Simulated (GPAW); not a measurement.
# Cost against accuracy in the optics of Se, part 2 of 2

Aim: to see which settings the spectrum of Se depends on, and what each costs.

GPAW 26.7.0; DFT, LDA, plane-wave PAW (GPAW data sets), scalar-relativistic, RPA, optical limit.

So far, electronic dielectric constant ε∞, mean over x, y and z (by symmetry where fewer were run): step 4 (dielectric function, RPA) 11.1.

### Step 7. Scissors of 0.5 eV

A scissors shift moves all empty bands up rigidly, as a cheap stand-in for the quasiparticle correction.

This step: DFT, LDA, plane-wave PAW (GPAW data sets), scalar-relativistic, RPA, optical limit (GPAW 26.7.0).

Contents of df.py:

```python
from gpaw.response.df import DielectricFunction

df = DielectricFunction('full.gpw', frequencies={'type': 'nonlinear', 'domega0': 0.03, 'omega2': 8},
                        ecut=80,
                        eta=0.1,
                        nbands=25,
                        eshift=0.5,
                        txt='df.txt')
for direction in ['x']:
    df.get_dielectric_function(xc='RPA', direction=direction, filename=f'df_{direction}.csv')
```

The run is started by

```sh
$ OMP_NUM_THREADS=1 python df.py
```

Numbers of over 12 decimals in the logs are rounded to 6 here.

Output:

```text
Using integrator: PointIntegrator
NonLinearFrequencyDescriptor(from 0.000 to 34.796 eV, 415 points)
Nonperiodic BCs:  [False False False]
Using integrator: PointIntegrator
NonLinearFrequencyDescriptor(from 0.000 to 34.796 eV, 415 points)
Nonperiodic BCs:  [False False False]

Calculating chi0 body with:
    Ground state adapter containing:
    Number of spins: 1
    Number of kpoints: 1728
    Number of irreducible kpoints: 868
    Number of completely occupied states: 9
    Number of partially occupied states: 9

    Linear response parametrization:
    q_c: [0.0, 0.0, 0.0]
[...]
Calculating chi0 optical extensions with:
    Ground state adapter containing:
    Number of spins: 1
    Number of kpoints: 1728
    Number of irreducible kpoints: 868
    Number of completely occupied states: 9
    Number of partially occupied states: 9

    Linear response parametrization:
    Number of frequency points: 415
    Planewave cutoff: 80.0
    Number of bands: 25
    Number of planewaves: 145
    Broadening (eta): 0.1
Integrating chi0 head and wings.

Symmetries of q_c:
    Direct symmetries (Uq -> q): 1
    Indirect symmetries (TUq -> q): 1
In total 2 allowed symmetries.

868 groups of equivalent kpoints. 49.768519% reduction.

Integral kind: spectral function wings
```

It took 92 s on 1 thread of Arm Neoverse V2, shared host; peak memory 0.72 GiB.

Numbers from this step:

* electronic dielectric constant ε∞ along x: 8.316
* main peak of Im epsilon, first axis: 3.415 eV

The runs together. Im ε against photon energy; read off at these points:

```tsv
photon energy (eV)	base run	scissors of 0.5 eV
0.000	0	0
0.250	0.0706	0.0352
0.500	0.162	0.0752
0.750	0.324	0.127
1.000	0.870	0.206
1.250	3.00	0.359
1.500	4.90	0.901
1.750	4.67	3.03
2.000	5.35	4.93
2.250	7.25	4.71
2.500	10.7	5.38
2.750	12.4	7.28
2.898	12.8	9.63
3.000	12.3	10.7
3.250	10.3	12.5
3.426	9.97	12.9
3.500	9.29	12.4
3.750	7.77	10.4
4.000	6.33	9.32
4.250	4.97	7.80
4.500	3.48	6.36
4.750	2.47	5.00
5.000	2.42	3.50
5.250	2.29	2.49
5.500	2.13	2.44
5.750	1.71	2.31
6.000	1.58	2.14
6.250	1.63	1.72
6.500	1.75	1.59
6.750	1.81	1.64
7.000	1.84	1.76
7.250	2.04	1.82
7.500	2.20	1.85
7.750	2.82	2.04
8.000	2.93	2.21
8.250	2.94	2.83
8.500	2.89	2.95
8.750	2.79	2.96
9.000	2.88	2.91
9.250	3.48	2.79
9.500	3.86	2.89
9.750	4.01	3.47
10.000	3.74	3.87
10.250	3.17	4.05
10.500	3.27	3.80
10.750	3.51	3.22
11.000	3.31	3.31
11.250	3.04	3.55
11.500	3.04	3.35
11.750	2.74	3.08
12.000	2.57	3.07
12.250	2.55	2.77
12.500	2.42	2.59
12.750	2.31	2.58
13.000	2.03	2.45
13.250	1.82	2.34
```

ε∞ along x goes from 9.50 to 8.32, at about the same cost with the bands' step included (this step alone took 92 s, against 93 s). The two runs hold different numbers of directions, so their times don't compare closely.

### Step 8. ALDA kernel

ALDA on top of RPA lets exchange and correlation respond too.

This step: DFT, LDA, plane-wave PAW (GPAW data sets), scalar-relativistic, linear-response TDDFT with the ALDA kernel, optical limit (GPAW 26.7.0).

Contents of df.py:

```python
from gpaw.response.df import DielectricFunction

df = DielectricFunction('full.gpw', frequencies={'type': 'nonlinear', 'domega0': 0.03, 'omega2': 8},
                        ecut=80,
                        eta=0.1,
                        nbands=25,
                        txt='df.txt')
for direction in ['x']:
    df.get_dielectric_function(xc='ALDA', direction=direction, filename=f'df_{direction}.csv')
```

The run is started by

```sh
$ OMP_NUM_THREADS=1 python df.py
```

Output:

```text
Using integrator: PointIntegrator
NonLinearFrequencyDescriptor(from 0.000 to 34.796 eV, 415 points)
Nonperiodic BCs:  [False False False]
Using integrator: PointIntegrator
NonLinearFrequencyDescriptor(from 0.000 to 34.796 eV, 415 points)
Nonperiodic BCs:  [False False False]

Calculating chi0 body with:
    Ground state adapter containing:
    Number of spins: 1
    Number of kpoints: 1728
    Number of irreducible kpoints: 868
    Number of completely occupied states: 9
    Number of partially occupied states: 9

    Linear response parametrization:
    q_c: [0.0, 0.0, 0.0]
[...]
Calculating chi0 optical extensions with:
    Ground state adapter containing:
    Number of spins: 1
    Number of kpoints: 1728
    Number of irreducible kpoints: 868
    Number of completely occupied states: 9
    Number of partially occupied states: 9

    Linear response parametrization:
    Number of frequency points: 415
    Planewave cutoff: 80.0
    Number of bands: 25
    Number of planewaves: 145
    Broadening (eta): 0.1
Integrating chi0 head and wings.

Symmetries of q_c:
    Direct symmetries (Uq -> q): 1
    Indirect symmetries (TUq -> q): 1
In total 2 allowed symmetries.

868 groups of equivalent kpoints. 49.768519% reduction.

Integral kind: spectral function wings
```

The job ended after 96 s (1 thread; peak memory 1.4 GiB).

Numbers from this step:

| Property | Result |
| --- | --- |
| electronic dielectric constant ε∞ along x | 9.939 |

The runs together. Table of Im ε by photon energy; read off at these points:

```tsv
photon energy (eV)	base run	ALDA kernel
0.00	0	0
0.50	0.162	0.171
1.00	0.870	0.922
1.50	4.90	5.26
2.00	5.35	5.69
2.50	10.7	11.3
2.90	12.8	13.3
3.00	12.3	12.8
3.50	9.29	9.68
4.00	6.33	6.38
4.50	3.48	3.41
5.00	2.42	2.48
5.50	2.13	2.24
6.00	1.58	1.75
6.50	1.75	1.97
7.00	1.84	2.07
7.50	2.20	2.59
8.00	2.93	3.39
8.50	2.89	3.36
9.00	2.88	3.57
9.50	3.86	4.29
9.75	4.01	4.35
10.00	3.74	3.95
10.50	3.27	3.64
11.00	3.31	3.50
11.50	3.04	3.13
12.00	2.57	2.61
12.50	2.42	2.36
13.00	2.03	1.89
```

ε∞ along x goes from 9.50 to 9.94, at about the same cost with the bands' step included (this step alone took 96 s, against 93 s). The two runs hold different numbers of directions, so their times don't compare closely.

### Step 9. Runs side by side

Times include the step that made the bands; memory is that of the last step alone.

Times are for 1 thread of Arm Neoverse V2, shared host. The runs compared:

```tsv
no.	run	electronic dielectric constant ε∞ along x	time	memory (GiB)
1	dielectric function, RPA	9.501	13 min	0.72
2	long-range kernel, α = 0.2 with scissors of 1.5 eV	7.446	13 min	0.72
3	bootstrap kernel with scissors of 0.5 eV	9.055	13 min	0.72
4	scissors of 0.5 eV	8.316	13 min	0.72
5	ALDA kernel	9.939	13 min	1.4
```

### Step 10. What came out

```json
{
  "electronic dielectric constant ε∞, mean over x, y and z (by symmetry where fewer were run) (RPA)": "11.1"
}
```

What this shows: ε∞ moves most in “long-range kernel, α = 0.2 with scissors of 1.5 eV, E ∥ x” (-22 %), “scissors of 0.5 eV, E ∥ x” (-12 %) and “bootstrap kernel with scissors of 0.5 eV, E ∥ x” (-5 %). On the mesh the gap is 0.91 eV and the least direct gap 1.12 eV, so on this mesh the band edges lie at different points. Across the runs of step 9 the electronic dielectric constant ε∞ along x runs from 7.45 (long-range kernel, α = 0.2 with scissors of 1.5 eV) to 9.94 (ALDA kernel). In the base spectrum excitons and phonon-assisted transitions are missing; LDA gaps are as a rule too small, which pulls the onset down and ε∞ up. Long-range and bootstrap kernels model the attraction of electron and hole only roughly. The curves end at 13 eV, about where the summed bands run out. In the base run the sum runs over mesh points 0.14 Å⁻¹ apart with no interpolation, so peaks are partly noise of the mesh; over so small a direct gap single mesh points weigh heavily, so ε∞, n and their changes from run to run can be far off. Besides steps told in other documents, this task had 2 runs with a known fault of program or setting; those not told in a step above aren't shown.

[Machine, clock and banner lines and Python warnings are left out of the logs.]

[Logs are printed without paths, hosts, clocks, repeated set-up lines and the standing remarks that a program may print on its own settings, such as how far it seeks lower states.]

[Hosts, paths, dates, database ids (printed as entryN), source tags and the programs' standing remarks are cut or masked in the printed files.]
